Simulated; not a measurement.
# The substitutional impurity Zn_Li in LiF (Fm-3m) at charge −1, part 2 of 2

Wanted: the geometry of Zn_Li at charge −1 in LiF (Fm-3m), and the states that it brings. We take a cell of 54 host atoms with 1 Li taken out and 1 Zn put in.

Plane-wave PAW DFT, PBEsol; relaxation and single points of a defect supercell at fixed charge in a uniform background.

So far: The structure; Geometry, PBEsol.

### Step 3. Single point on the relaxed structure

Level of this step: plane-wave PAW DFT, PBEsol; single point of a charged defect supercell on the structure relaxed with PBEsol; PAW set soft_1.

The relaxed structure is kept and the sampling changed to a 2×2×2 shifted mesh. This run also reports how far each state near the gap is spread.

The sampling is now a 2×2×2 shifted mesh.

qm1.point/input.yaml

```yaml
crystal:
  checkpoint: "../qm1.relax.run"
  host: checkpoint
total_charge: -1
basis:
  ecutwfc: 420
  xc_grid: 2
hamiltonian:
  xc: pbesol
  pseudopotentials: { kind: paw, paw: { folder: soft_1 }, xc_functional: pbe }
kpoints:
  mp_grid: { grid: [2, 2, 2], shift: [0.5, 0.5, 0.5] }
scf:
  occupations: { method: fermi_dirac, width: 0.01 }
  max_iter: 60
output:
  forces: true
  eigenvalues: true
  charged_corrections:
    epsilon: 2.09
    static_epsilon: 9.46
    defect_position: [0.666667, 0.666667, 0.333333]
  eigenstates: { localisation: true }
  populations: true
  band_densities: [{ bands: [v1, v1] }, { bands: [c1, c1] }]
  write_density: true
  write_potential: true
  volumetric_format: npy
  elf: true
checkpoint:
  read: "../qm1.relax.run"
  write: "../qm1.point.run"
  compress: false
  write_wavefunctions: false
  write_every: 100000
```

On the command line:

```bash
$ dft run input.yaml --threads 4 --pin off --max-ram 7536MiB --backend cpu --events-out ev --progress --plain --runs-dir out
```

Numbers of over 12 decimals in the logs are rounded to 6 here.

The log of the run:

```text
[...]
crystal.checkpoint: the structure is that of <dir>, a `relax` run, at its step 6: its result, under pbesol at a charge of -1 e; 54 atoms read, 0 with a starting moment; crystal.structure_sha256 for this input is
[...]
Crystal: 54 atoms, lattice volume = 434.138 Å³
Basis set: ecut = 420 eV, 8441 PW (Γ), exchange–correlation on 120×120×120 points (8 copies of the dense FFT grid, shifted against one another)
Bands: 194, of which v1, the nominal top of the filled ones, is band 140 counted from 1 (139 counted from 0)
Symmetry: 1 space group operations
[...]
k-points: 4 of 8 (time reversal used)
[...]
SCF iter   6: F=-30241.956157 eV  HF=-30241.956157 eV  |F-HF|=3.97e-9  |Δ(HF+E_count)|=   2.24e-7  Δρ=3.64e-6  dr2=2.86e-8  ethr=3.57e-11  ⟨swp⟩=18.2  Hψ=6167  notcnv=0
SCF 1 converged in 6 iterations: F = -30241.956157 eV  dr2 = 2.86e-8
[...]
SCF converged after 6 iterations
Free energy (F): -30241.956157 eV
[...]
Internal energy: -30241.956157 eV  (E = F + TS)
E sigma→0 (E₀):  -30241.956157 eV
Fermi energy:    8.883340 eV
[...]
--- Forces (eV/Å), atoms counted from 1 ---
  atom   1  Li     0.00426077     0.00313941    -0.00802770
  atom   2  F     -0.00259194     0.00387812     0.00691360
  [... 18 atoms left out ...]
  atom  21  Li    -0.00924474     0.01066854     0.00046530
  [... 6 atoms left out ...]
  atom  28  F     -0.00415447     0.00448378    -0.01924147
  [... 3 atoms left out ...]
  atom  32  F     -0.00705294    -0.02337531    -0.01062573
  [... 1 atom left out ...]
  atom  34  F      0.02025823    -0.00247186    -0.01832355
  [... 2 atoms left out ...]
  atom  37  Li     0.00123503     0.01036106    -0.00991068
  [... 6 atoms left out ...]
  atom  44  F     -0.01604788     0.00841331    -0.01067957
  [... 1 atom left out ...]
  atom  46  F     -0.00906149     0.01938197    -0.00678438
  [... 2 atoms left out ...]
  atom  49  Li     0.01087325     0.00517616    -0.00307889
  atom  50  F     -0.00823802    -0.00089657     0.02977248
  atom  51  Zn     0.00757350    -0.00208394     0.01607367
  [... 3 atoms left out ...]
  max |Σ_I F_I| component: 1.87e-6 eV/Å
--- Charged-cell corrections in eV (Makov–Payne, q = -1.000 e, ε = 2.090 of the electrons, 9.460 with the ions) ---
[...]
E_corr1          = +1.314032  (monopole, q²α_M/2εL)
  F Makov-Payne    = n/a  (the rows are of the electrons' constant alone; dft place-levels tells what screens the charge)
[...]
--- Band table (eV) ---
[...]
[... further k-points left out ...]
--- Löwdin populations: 54 sites ---
  site symbol       q [e]
     0     Li      2.2248
     1      F      7.7243
  [... 18 atoms left out ...]
    20     Li      2.2524
  [... 6 atoms left out ...]
    27      F      7.7386
  [... 3 atoms left out ...]
    31      F      7.7384
  [... 1 atom left out ...]
    33      F      7.7383
  [... 2 atoms left out ...]
    36     Li      2.2519
  [... 6 atoms left out ...]
    43      F      7.7385
  [... 1 atom left out ...]
    45      F      7.7385
  [... 2 atoms left out ...]
    48     Li      2.2531
    49      F      7.7382
    50     Zn     11.4825
  [... 3 atoms left out ...]
  spilling = 0.006064 (of n_electrons = 280.000000)
--- Band densities, each state counted as filled ---
  window                                       electrons  max residual (eV)  cut levels
  bands: [v1, v1]                               2.000000             3.2e-9           0
  bands: [c1, c1]                               2.000000             3.4e-4           0
```

Run time: 29 s. Hardware: 4 threads of Arm Neoverse V1, shared host; peak memory 1.8 GiB.

Reading the cycles: dr2 is the Hartree energy of the density residual (eV), the measure of convergence; HF is the Harris–Foulkes estimate of the energy, which meets the free energy F at convergence.

Under PBEsol at a 2×2×2 shifted mesh the largest force component on this structure is 0.03 eV/Å.

From eigenstates.tsv, first k-point; energies on the run's zero. The participation number counts the atoms that a state is spread over, of 54; bands count from 0.

| spin | band | energy (eV) | occupation | participation | largest share on | share |
| --- | --- | --- | --- | --- | --- | --- |
| both | 134 | 1.383 | 2.00 | 17.4 | F44 | 0.09 |
| both | 135 | 1.429 | 2.00 | 19.2 | F28 | 0.09 |
| both | 136 | 1.429 | 2.00 | 19.5 | F28 | 0.09 |
| both | 137 | 1.966 | 2.00 | 4.3 | Zn51 | 0.44 |
| both | 138 | 1.967 | 2.00 | 4.3 | Zn51 | 0.44 |
| both | 139 | 7.014 | 2.00 | 4.8 | Zn51 | 0.43 |
| both | 140 | 10.676 | 0.00 | 24.5 | Zn51 | 0.15 |
| both | 141 | 10.927 | 0.00 | 11.9 | Zn51 | 0.23 |
| both | 142 | 10.931 | 0.00 | 11.9 | Zn51 | 0.23 |
| both | 143 | 11.010 | 0.00 | 41.2 | Zn51 | 0.08 |
| both | 144 | 11.857 | 0.00 | 47.5 | F26 | 0.03 |

Under PBEsol at the first k-point of a 2×2×2 shifted mesh, the highest filled state is spread over 5 of 54 atoms, and the lowest empty one, 3.66 eV above it, is spread over 24 of 54 atoms.

Valence electrons by atom (Löwdin), nearest atoms first, with the excess over far atoms of the same element, which can also hold differences between inequivalent host sites (the log counts sites from 0):

| atom | distance from the centre (Å) | electrons | excess |
| --- | --- | --- | --- |
| Zn51 | 0.02 | 11.483 | - |
| F50 | 2.32 | 7.738 | 0.014 |
| F32 | 2.33 | 7.738 | 0.014 |
| F34 | 2.33 | 7.738 | 0.014 |
| F44 | 2.33 | 7.739 | 0.014 |
| F46 | 2.34 | 7.738 | 0.014 |
| F28 | 2.34 | 7.739 | 0.015 |
| Li37 | 2.82 | 2.252 | 0.028 |

Smooth density of the highest filled band in the ac plane at fractional y = 0.667, through the centre, with atoms of Li and Zn within 0.45 Å of it.

Values in Å⁻³, 13 rows by 16 columns, each cell a mean:
```
0.00 0.00 0.00 0.00 0.00 0.00 0.00 0.00 0.00 0.00 0.00 0.00 0.00 0.00 0.00 0.00
0.00 0.00 0.00 0.00 0.00 0.00 0.00 0.00 0.00 0.00 0.00 0.00 0.00 0.00 0.00 0.00
0.00 0.00 0.00 0.00 0.00 0.00 0.00 0.00 0.00 0.00 0.00 0.00 0.00 0.00 0.00 0.00
0.00 0.00 0.00 0.00 0.00 0.00 0.00 0.00 0.00 0.00 0.00 0.00 0.00 0.00 0.00 0.00
0.00 0.00 0.00 0.00 0.00 0.00 0.00 0.00 0.00 0.00 0.00 0.00 0.00 0.00 0.00 0.00
0.00 0.00 0.00 0.00 0.00 0.00 0.01 0.01 0.02 0.02 0.01 0.01 0.00 0.00 0.00 0.00
0.00 0.00 0.00 0.00 0.00 0.00 0.01 0.03 0.06 0.08 0.07 0.04 0.01 0.00 0.00 0.00
0.00 0.00 0.00 0.00 0.00 0.00 0.01 0.03 0.09 0.10 0.09 0.10 0.05 0.01 0.00 0.00
0.00 0.00 0.00 0.00 0.00 0.00 0.00 0.02 0.07 0.09 0.14 0.10 0.10 0.04 0.01 0.00
0.00 0.00 0.00 0.00 0.00 0.00 0.00 0.01 0.02 0.08 0.10 0.08 0.11 0.06 0.02 0.00
0.00 0.00 0.00 0.00 0.00 0.00 0.00 0.00 0.00 0.02 0.05 0.08 0.08 0.05 0.02 0.00
0.00 0.00 0.00 0.00 0.00 0.00 0.00 0.00 0.00 0.00 0.01 0.02 0.02 0.02 0.01 0.00
0.00 0.00 0.00 0.00 0.00 0.00 0.00 0.00 0.00 0.00 0.00 0.00 0.00 0.00 0.00 0.00
```
Columns run along a (8.5 Å), rows up along c (8.5 Å). Atoms in or near the plane, at fractional coordinates: Li at (0.00, 0.00), Li at (0.00, 0.33), Li at (0.00, 0.67), Li at (0.33, 0.00), Li at (0.33, 0.33), Li at (0.33, 0.67), Li at (0.67, 0.00), Zn at (0.67, 0.33), Li at (0.67, 0.67).

Smooth density of the lowest empty band in the ac plane at fractional y = 0.667, through the centre, with atoms of Li and Zn within 0.45 Å of it.

Ten steps, logarithmic in the rise over the least value, from '0' (0.05 × 1e-2 Å⁻³) to '9' (9.93 × 1e-2 Å⁻³), each cell a mean:
```
430112112001111232234332
100011111011111000122222
100001111111110000112222
110000112211110000111111
111000012222210000111111
111100001222220000111111
111110133233331220111101
311111145244443342111102
201112223355555432111111
001112233466666543222111
111112345567777665432211
111112245677777766543221
111111235677887776654321
111111134667876667665421
200000023567776765766532
420000044456775996676643
320000024246676797677654
311000111235666666687765
432111111234566777787765
432211111223456677887765
432211111122345667777765
432211101112233456666665
322221011111222245566543
521221023011111443455433
```
Columns run along a (8.5 Å), rows up along c (8.5 Å). Atoms in or near the plane, at fractional coordinates: Li at (0.00, 0.00), Li at (0.00, 0.33), Li at (0.00, 0.67), Li at (0.33, 0.00), Li at (0.33, 0.33), Li at (0.33, 0.67), Li at (0.67, 0.00), Zn at (0.67, 0.33), Li at (0.67, 0.67).

Valence density in the ac plane at fractional y = 0.667, through the centre, with atoms of Li and Zn within 0.45 Å of it. It is the smooth field of the valence electrons, not physical close to the nuclei.

Ten steps, logarithmic in the rise over the least value, from '_' (0 e/Å³) to '@' (28 e/Å³), each cell a mean:
```
**==__________==**==__________==**==__________--
::::____________::::____________::::____________
________________________________________________
________________________________________________
________________________________________________
________________________________________________
==..________::====__________::====..________::++
**==________::****==________::****==________::**
**==..________==**++__________==**++__________==
::::____________::::____________::::____________
________________________________________________
________________________________________________
__________________________......________________
__________________________..----::..____________
--__________::====________::++##**--..______::++
**==________::**##==______..++@@@@##::______::**
**==__________==**==______..--##@@##--..______==
::::____________::::________..--++++--..________
______________________________....::....________
________________________________________________
________________________________________________
______________..______________..______________..
==..________::====__________::++==..________::++
**==________::**##==________::****==________::**
```
Columns run along a (8.5 Å), rows up along c (8.5 Å). Atoms in or near the plane, at fractional coordinates: Li at (0.00, 0.00), Li at (0.00, 0.33), Li at (0.00, 0.67), Li at (0.33, 0.00), Li at (0.33, 0.33), Li at (0.33, 0.67), Li at (0.67, 0.00), Zn at (0.67, 0.33), Li at (0.67, 0.67).

From the caveats of place-levels on the PBEsol run of this state at a 2×2×2 shifted mesh, each cut to its opening words:

- charge −1: its alignment with the host at atomic sites is doubtful: the cell is too small to show whether the defect's potential has decayed: take a larger one

### Step 4. What came out

```yaml
charge: −1
total_moment: none, the run has no spin polarisation
energy_gained_in_the_first_finished_relaxation_of_this_state_as_set_up: 3.57 eV, from the randomly displaced start
largest_displacement_from_the_ideal_sites: 0.34 Å
neighbours_of_zn51: F 2.33, F 2.33, F 2.33, F 2.33, F 2.33, F 2.34 Å
correction_by_place_levels_image_charge_and_alignment_pbesol: -0.02 eV
move_of_zn51_off_its_site: 0.02 Å
highest_filled_state_at_the_first_k_point: spread over 5 of 54 atoms
lowest_empty_state_at_the_first_k_point: 3.66 eV above it, spread over 24 of 54 atoms
```

In words: At charge −1 the cell relaxes by 3.57 eV from its start (a figure that depends in part on that start) in its first finished relaxation; after the last one (PBEsol) atoms stand up to 0.34 Å from the ideal sites; at the first k-point the highest filled state is spread over 5 of 54 atoms and the lowest empty one lies 3.66 eV above it. place-levels (PBEsol) holds charge −1 at 0 μB, and puts (0/−1) at 6.43 eV (no change of the lowest state) above the valence top, with a gap of 9.06 eV. The energy fell by 3.566 eV from the randomly displaced start; against the sites as typed, F28 ends farthest off, by 0.34 Å, once the mean shift is taken out. Against a neutral run at the same places, place-levels reads the difference in charge as narrow (1.04 Å where it is widest against the cell, wide from 1.20 Å); the carrier so read can be that of either run. What this leaves open: the images are only 8.5 Å apart; PBEsol makes the gap too small and tends to spread out bound carriers.

[Logs are printed without paths, hosts, clocks, repeated set-up lines and the standing remarks that a program may print on its own settings, such as how far it seeks lower states.]

[Hosts, paths, dates, database ids (printed as entryN), source tags and the programs' standing remarks are cut or masked in the printed files.]

[A defect's name tells the site on which it was built; relaxed atoms can leave that site.]

[For some hosts the program warned that the k-mesh of the response run may be too coarse for force constants and the static dielectric constant; such warnings are not shown here.]
